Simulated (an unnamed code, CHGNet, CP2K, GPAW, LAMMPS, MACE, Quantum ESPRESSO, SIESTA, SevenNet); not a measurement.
## SIESTA on Mg36Fe35Al29 (at. %) at 1400 K with crystalline order left by the classical run (69 atoms): settings against a plane-wave reference

Aim: run Mg36Fe35Al29 (at. %) at 1400 K with crystalline order left by the classical run (69 atoms) in SIESTA and see how near its forces come to a plane-wave reference.

Calculated with SIESTA 5.4.2; the method is named at each step.

## Step 1: The structure

The cell holds 69 atoms: 25 Mg, 24 Fe and 20 Al. Cell: a = 11.327 Å, b = 11.327 Å, c = 11.327 Å, α = 90.0°, β = 90.0°, γ = 90.0°. 69 atoms (25 Mg, 24 Fe, 20 Al) placed at random at 3.11 g/cm³, melted at 2000 K for 10 ps at fixed volume with the MEAM Al-Si-Mg-Cu-Fe potential (Jelinek et al., Phys. Rev. B 85, 245102 (2012)). Snapshot at the end of a hold of 10 ps at 1400 K and zero pressure.

The yardstick, on the same geometry:

| Item | Value |
| --- | --- |
| method | Kohn-Sham DFT, PBE, SSSP efficiency 1.3.0 pseudopotentials, plane waves (Quantum ESPRESSO 7.5); sssp-pbe-1.3.0-efficiency, cutoffs 60/480 Ry, Γ point |
| r.m.s. force component | 0.6411 eV/Å |
| longest force | 3.845 eV/Å |
| pressure | -3.837 GPa |
| time | 16 min on 4 MPI ranks of Arm Neoverse V1, shared host |
| CPU time | 64 min |

## Step 2: PBE, DZP, shift 0.01 Ry, mesh 500 Ry

Method: Kohn-Sham DFT, PBE, PseudoDojo 0.4.1 norm-conserving pseudopotentials (converted to PSML), numerical atomic orbitals (DZP), diagonalisation.

The .psml files are PseudoDojo norm-conserving potentials that we converted to this format, checked against plane waves on the same files for H, C, O, Si, Ge and Ca alone.

Contents of input.fdf:

```
SystemLabel cell
NumberOfAtoms 69
NumberOfSpecies 3
%block ChemicalSpeciesLabel
  1 12 Mg
  2 26 Fe
  3 13 Al
%endblock ChemicalSpeciesLabel
LatticeConstant 1.0 Ang
%block LatticeVectors
  11.32714 0.00000 0.00000
  0.00000 11.32714 0.00000
  0.00000 0.00000 11.32714
%endblock LatticeVectors
PAO.BasisSize DZP
PAO.EnergyShift 0.01 Ry
XC.Functional GGA
XC.Authors PBE
MeshCutoff 500 Ry
%block kgrid_Monkhorst_Pack
  1 0 0 0.0
  0 1 0 0.0
  0 0 1 0.0
%endblock kgrid_Monkhorst_Pack
SolutionMethod diagon
OccupationFunction FD
ElectronicTemperature 580 K
SCF.Mixer.Method Pulay
SCF.Mixer.Weight 0.05
SCF.Mixer.History 8
SCF.Mix Hamiltonian
MaxSCFIterations 300
SCF.DM.Tolerance 1e-04
SCF.H.Tolerance 1.0e-3 eV
Spin polarized
%block DM.InitSpin
  26 2.2
  27 2.2
  28 2.2
  29 2.2
  30 2.2
  31 2.2
  32 2.2
  33 2.2
  34 2.2
  35 2.2
  36 2.2
  37 2.2
  38 2.2
  39 2.2
  40 2.2
  41 2.2
  42 2.2
  43 2.2
  44 2.2
  45 2.2
  46 2.2
  47 2.2
  48 2.2
  49 2.2
%endblock DM.InitSpin
WriteForces T
Write.HirshfeldPop T
Write.VoronoiPop T
Write.DM F
Write.H F
XML.Write F
AtomicCoordinatesFormat Fractional
%block AtomicCoordinatesAndAtomicSpecies
  0.66602 0.52845 0.80361 1
  0.04311 0.38722 0.02779 1
  0.81255 0.88522 0.59084 1
  0.68091 0.21719 0.33189 1
  0.74362 0.44887 0.58010 1
  0.92177 0.50524 0.35189 1
  0.51250 0.27113 0.55333 1
  0.03069 0.92507 0.03050 1
  0.13844 0.16955 0.18520 1
  0.57005 0.40380 0.11140 1
  0.81031 0.79877 0.35245 1
  0.82811 0.26409 0.04780 1
  0.49353 0.66600 0.09610 1
  0.81138 0.99417 0.14113 1
  0.77541 0.70346 0.93106 1
  0.13062 0.03803 0.40787 1
  0.89524 0.16592 0.76724 1
  0.92788 0.68200 0.12985 1
  0.60622 0.14567 0.95243 1
  0.36193 0.97598 0.28116 1
  0.90352 0.24189 0.51825 1
  0.01200 0.64460 0.66861 1
  0.51325 0.90383 0.07071 1
  0.37725 0.17259 0.06663 1
  0.68336 0.92115 0.85360 1
  0.48784 0.67821 0.72703 2
  0.53870 0.77725 0.35133 2
  0.63699 0.08266 0.53624 2
  0.35996 0.08500 0.87530 2
  0.20890 0.75870 0.16568 2
  0.03316 0.72934 0.37930 2
  0.54200 0.44460 0.43056 2
  0.20902 0.46258 0.85700 2
  0.75280 0.53084 0.09449 2
  0.42388 0.05363 0.54822 2
  0.56708 0.09948 0.17218 2
  0.39993 0.44817 0.66088 2
  0.53858 0.32602 0.79678 2
  0.32933 0.84069 0.60184 2
  0.65196 0.65481 0.49386 2
  0.70437 0.23520 0.69077 2
  0.38091 0.59615 0.29490 2
  0.86544 0.04948 0.36952 2
  0.20772 0.60211 0.50784 2
  0.66738 0.77157 0.16510 2
  0.41346 0.24697 0.35076 2
  0.19548 0.83570 0.78465 2
  0.33130 0.71984 0.90761 2
  0.27844 0.25728 0.55011 2
  0.31147 0.26776 0.77850 3
  0.15977 0.42479 0.63540 3
  0.40385 0.89330 0.78345 3
  0.27002 0.62731 0.72662 3
  0.60213 0.58298 0.28997 3
  0.64927 0.96243 0.33240 3
  0.54863 0.84499 0.56432 3
[... 9 atom lines left out ...]
  0.42798 0.47946 0.85315 3
  0.25364 0.78266 0.39222 3
  0.94592 0.26901 0.27583 3
  0.12455 0.13795 0.88402 3
%endblock AtomicCoordinatesAndAtomicSpecies
```

Started as:

```console
> OMP_NUM_THREADS=1 mpirun -np 4 siesta < input.fdf > output.txt
```

The log of the run:

```text
Version         : 5.4.2
reinit: System Name:
reinit: System Label: cell
NOTE on units for spin output:
{S} is the spin magnetic moment, in units of the Bohr magneton,
assuming a g-factor for the electron spin of exactly 2.
The spin magnetic moment is then numerically equal to the charge inbalance,
in units of electrons, between the spin-up and -down channels.
initatom: Reading input for the pseudopotentials and atomic orbitals ----------
Species number:   1 Atomic number:   12 Label: Mg
Species number:   2 Atomic number:   26 Label: Fe
Species number:   3 Atomic number:   13 Label: Al
Ground state valence configuration (from tables):   3s02  3p00  3d00  4f00
Ground state valence configuration (from tables):   4s02  4p00  3d06  4f00
Ground state valence configuration (from tables):   3s02  3p01  3d00  4f00
---- Processing specs for species: Mg
GGA--PBE XC_GGA_X_PBE--XC_GGA_C_PBE pb
Semicore shell(s) with  8 electrons included in the valence for Mg
---- Processing specs for species: Fe
GGA--PBE XC_GGA_X_PBE--XC_GGA_C_PBE pb
Semicore shell(s) with  8 electrons included in the valence for Fe
---- Processing specs for species: Al
GGA--PBE XC_GGA_X_PBE--XC_GGA_C_PBE pb
Semicore shell(s): 2s 2p
Fallback to non-perturbative polarization scheme for Mg
Please see the manual if this is not desired in principle
Semicore shell(s): 3s 3p
Fallback to non-perturbative polarization scheme for Fe
Please see the manual if this is not desired in principle
Mg pseudopotential only contains V_ls up to l=1 -- lmxkb reset.
Fe pseudopotential only contains V_ls up to l=2 -- lmxkb reset.
Al pseudopotential only contains V_ls up to l=2 -- lmxkb reset.
Using PAO.SplitTailNorm
%block ChemicalSpeciesLabel
    1   12 Mg                      # Species index, atomic number, species label
    2   26 Fe                      # Species index, atomic number, species label
    3   13 Al                      # Species index, atomic number, species label
%endblock ChemicalSpeciesLabel
[... lines left out ...]
Total number of electrons:   694.000000
[... lines left out ...]
Folding of H and S implicitly performed
Folding of H and S implicitly performed
new_DM -- step:     1
Initializing Density Matrix...
Attempting to read DM from file... Failed...
DM filled with atomic data (user-defined):
InitMesh: MESH = 160 x 160 x 160 = 4096000
InitMesh: Mesh cutoff (required, used) =   500.000   551.444 Ry
stepf: Fermi-Dirac step function
        iscf     Eharris(eV)        E_KS(eV)     FreeEng(eV)     dDmax    Ef(eV) dHmax(eV)
   scf:    1  -122151.404975  -123044.313738  -123044.810521  0.842659 -2.803279 43.239266
     spin moment: {S} , |S| = {        0.0        0.0   61.54208 }    61.54208
   scf:    2  -123241.877583  -123282.066475  -123282.577764  0.459532 -3.346531 33.099136
     spin moment: {S} , |S| = {        0.0        0.0   58.88365 }    58.88365
   scf:    3  -123247.829615  -123345.670538  -123346.183040  0.403469 -3.526536 23.855031
     spin moment: {S} , |S| = {        0.0        0.0   59.13504 }    59.13504
[...]
scf:   64  -123436.139415  -123436.139439  -123436.611013  0.000116 -3.887486  0.001078
     spin moment: {S} , |S| = {        0.0        0.0   61.68455 }    61.68455
   scf:   65  -123436.139440  -123436.139439  -123436.611014  0.000087 -3.887483  0.000944
     spin moment: {S} , |S| = {        0.0        0.0   61.68454 }    61.68454
SCF Convergence by DM+H criterion
max |DM_out - DM_in|         :     0.0000867071
max |H_out - H_in|      (eV) :     0.0009435938
SCF cycle converged after 65 iterations
Using DM_out to compute the final energy and forces
siesta: E_KS(eV) =          -123436.1394
siesta: E_KS - E_eggbox =   -123436.1394
siesta: Atomic forces (eV/Ang):
     1    0.007099   -0.657375    0.399592
     2    0.664976    0.733565    0.186488
     3    0.112299    0.295362    0.278583
[...]
68   -0.387553   -0.442680    0.030647
    69    0.773099   -0.083030    0.490178
----------------------------------------
   Tot    0.029286    0.041197    0.047235
----------------------------------------
   Max    2.958763
   Res    0.721102    sqrt( Sum f_i^2 / 3N )
----------------------------------------
   Max    2.958763    constrained
Stress tensor Voigt[x,y,z,yz,xz,xy] (kbar):       23.61       37.72       32.87       -0.53       -8.73       -6.16
(Free)E + p*V (eV/cell)  -123465.0919
Target enthalpy (eV/cell)  -123436.6110
siesta: Program's energy decomposition (eV):
siesta: Ebs     =    -25631.065058
siesta: Eions   =    170349.037848
siesta: Ena     =     18883.077495
siesta: Ekin    =     61155.464276
siesta: Enl     =    -16632.112854
siesta: DEna    =      1026.788124
siesta: DUscf   =        25.308345
siesta: Ex      =    -16550.526817
siesta: Ec      =      -995.100161
siesta: Exc     =    -17545.626978
siesta: Eharris =   -123436.139440
siesta: Etot    =   -123436.139439
siesta: FreeEng =   -123436.611014
siesta: Final energy (eV):
siesta:  Band Struct. =  -25631.065058
siesta:       Kinetic =   61155.464276
siesta:       Hartree =   58647.691368
siesta:         Exch. =  -16550.526817
siesta:         Corr. =    -995.100161
siesta:   Exch.-corr. =  -17545.626978
siesta:  Ion-electron = -184899.186626
siesta:       Ion-ion =  -40794.481480
siesta:         Total = -123436.139439
siesta:         Fermi =      -3.887483
siesta: Stress tensor (static) (eV/Ang**3):
siesta:     0.014733   -0.003844   -0.005447
siesta:    -0.003844    0.023545   -0.000333
siesta:    -0.005447   -0.000333    0.020513
siesta: Cell volume =       1453.318510 Ang**3
siesta: Pressure (static):
siesta:                Solid            Molecule  Units
siesta:          -0.00021344         -0.00029548  Ry/Bohr**3
siesta:          -0.01959717         -0.02712948  eV/Ang**3
siesta:         -31.39812648        -43.46621115  kBar
    Orbital volume contribution        =          55.976677 eV
    (Free)E + p_basis*V_orbitals       =     -123380.634336 eV
    (Free)Eharris+ p_basis*V_orbitals  =     -123380.634337 eV
Hirshfeld Atomic Populations:
Atom #   charge [q] valence [e]      Sz [e]  Species
     1     0.075605    9.924395   -0.037382  Mg
     2     0.129947    9.870053   -0.032854  Mg
     3     0.126380    9.873620   -0.013480  Mg
[...]
26     0.072564   15.927436    2.706034  Fe
    27     0.029748   15.970252    2.490172  Fe
    28    -0.001580   16.001580    2.629707  Fe
[...]
50    -0.089548    3.089548    0.004116  Al
    51    -0.118046    3.118046   -0.009819  Al
    52    -0.109715    3.109715   -0.031616  Al
[...]
-------------------------------------------
 Total     0.000005               61.684540
Voronoi Atomic Populations:
Atom #   charge [q] valence [e]      Sz [e]  Species
[...]
24     0.105029    9.894971   -0.069275  Mg
    25     0.108256    9.891744    0.019984  Mg
[...]
48     0.005287   15.994713    2.425043  Fe
    49     0.009605   15.990395    2.807307  Fe
[...]
68    -0.274666    3.274666    0.028083  Al
    69    -0.152979    3.152979    0.051170  Al
-------------------------------------------
 Total     0.000007               61.684540
```

Banners, paths, timers and routine set-up lines are dropped from the logs unmarked, and long logs keep their key lines alone; longer cuts are marked.

Numbers from this run, and their distance from the reference:

- r.m.s. force component: 0.7211 eV/Å
- r.m.s. difference of force components: 147 meV/Å
- longest difference of force vectors: 555.3 meV/Å
- force difference over r.m.s. force: 22.93 %
- slope of forces against the reference's: 1.106
- correlation of force components: 0.9835
- pressure: -3.14 GPa
- pressure difference: 0.6969 GPa

Length of the force difference by element (eV/Å):

| element | atoms | mean | most |
| --- | --- | --- | --- |
| Al | 20 | 0.15 | 0.32 |
| Fe | 24 | 0.24 | 0.48 |
| Mg | 25 | 0.27 | 0.56 |

Local excerpt of 10 atoms (numbers count through the whole input) about Mg11, picked at random; x, y, z are measured from there.

| atom | x | y | z | distance (Å) | Hirshfeld charge (e) | Fx | Fy | Fz (eV/Å) |
| --- | --- | --- | --- | --- | --- | --- | --- | --- |
| Mg11 | 0.00 | 0.00 | 0.00 | 0.00 | 0.06 | 0.30 | -0.94 | -0.10 |
| Al55 | -1.82 | 1.85 | -0.23 | 2.61 | -0.20 | -0.78 | 0.75 | 0.25 |
| Fe31 | 2.52 | -0.79 | 0.30 | 2.66 | 0.02 | 0.96 | 0.43 | 0.75 |
| Fe45 | -1.62 | -0.31 | -2.12 | 2.69 | -0.02 | 1.62 | -0.50 | 0.98 |
| Mg3 | 0.03 | 0.98 | 2.70 | 2.87 | 0.13 | 0.11 | 0.30 | 0.28 |
| Fe40 | -1.79 | -1.63 | 1.60 | 2.91 | 0.01 | -0.33 | 0.13 | 0.25 |
| Fe43 | 0.62 | 2.84 | 0.19 | 2.91 | 0.01 | -0.33 | 0.33 | 0.34 |
| Fe27 | -3.08 | -0.24 | -0.01 | 3.09 | 0.03 | -0.69 | -0.23 | -0.56 |
| Mg18 | 1.33 | -1.32 | -2.52 | 3.14 | 0.06 | 1.02 | 0.23 | 0.74 |
| Mg14 | 0.01 | 2.21 | -2.39 | 3.26 | 0.05 | -0.81 | 0.09 | -0.57 |

Forces lie 23 % from the reference's; the SCF took 65 steps.

Further runs of this program without a result: SIESTA PBE, DZ, shift 0.01 Ry, mesh 500 Ry (cut off at its time limit).

## Step 3: Results

- force difference from the reference: SIESTA PBE, DZP, shift 0.01 Ry, mesh 500 Ry, 23 %

In words: The PBE run in local orbitals differs by 23 % (SIESTA PBE, DZP, shift 0.01 Ry, mesh 500 Ry); basis, grid and potentials can all enter. SIESTA PBE, DZP, shift 0.01 Ry, mesh 500 Ry stiffens the forces by a factor of 1.11 while following their directions (correlation 0.984). The potentials hold different valence shells: 494 electrons in the reference, 694 in SIESTA; this bears on differences. The reference's pressure holds the uncorrected Pulay stress of its 60 Ry basis, so small pressure differences, and their order, may be the reference's own error. The frame stands for 1400 K, but pressures are static and levels are smeared at 580 K, under the temperature of the frame, which matters where levels are partly filled. The network of bonds at the start is that of the classical potential that made the cell, and needn't be the one that DFT or experiment would give. The electronic-structure runs sample only Γ, in a cell whose shortest periodic width is 11 Å, which is coarse for a cell with partly filled levels.

[Also dropped from logs without a mark: logging warnings of Python, and SIESTA's first energy breakdown and zero terms.]

[Logs are printed without paths, hosts, clocks, repeated set-up lines and the standing remarks that a program may print on its own settings, such as how far it seeks lower states.]

[Hosts, paths, dates, database ids (printed as entryN), source tags and the programs' standing remarks are cut or masked in the printed files.]
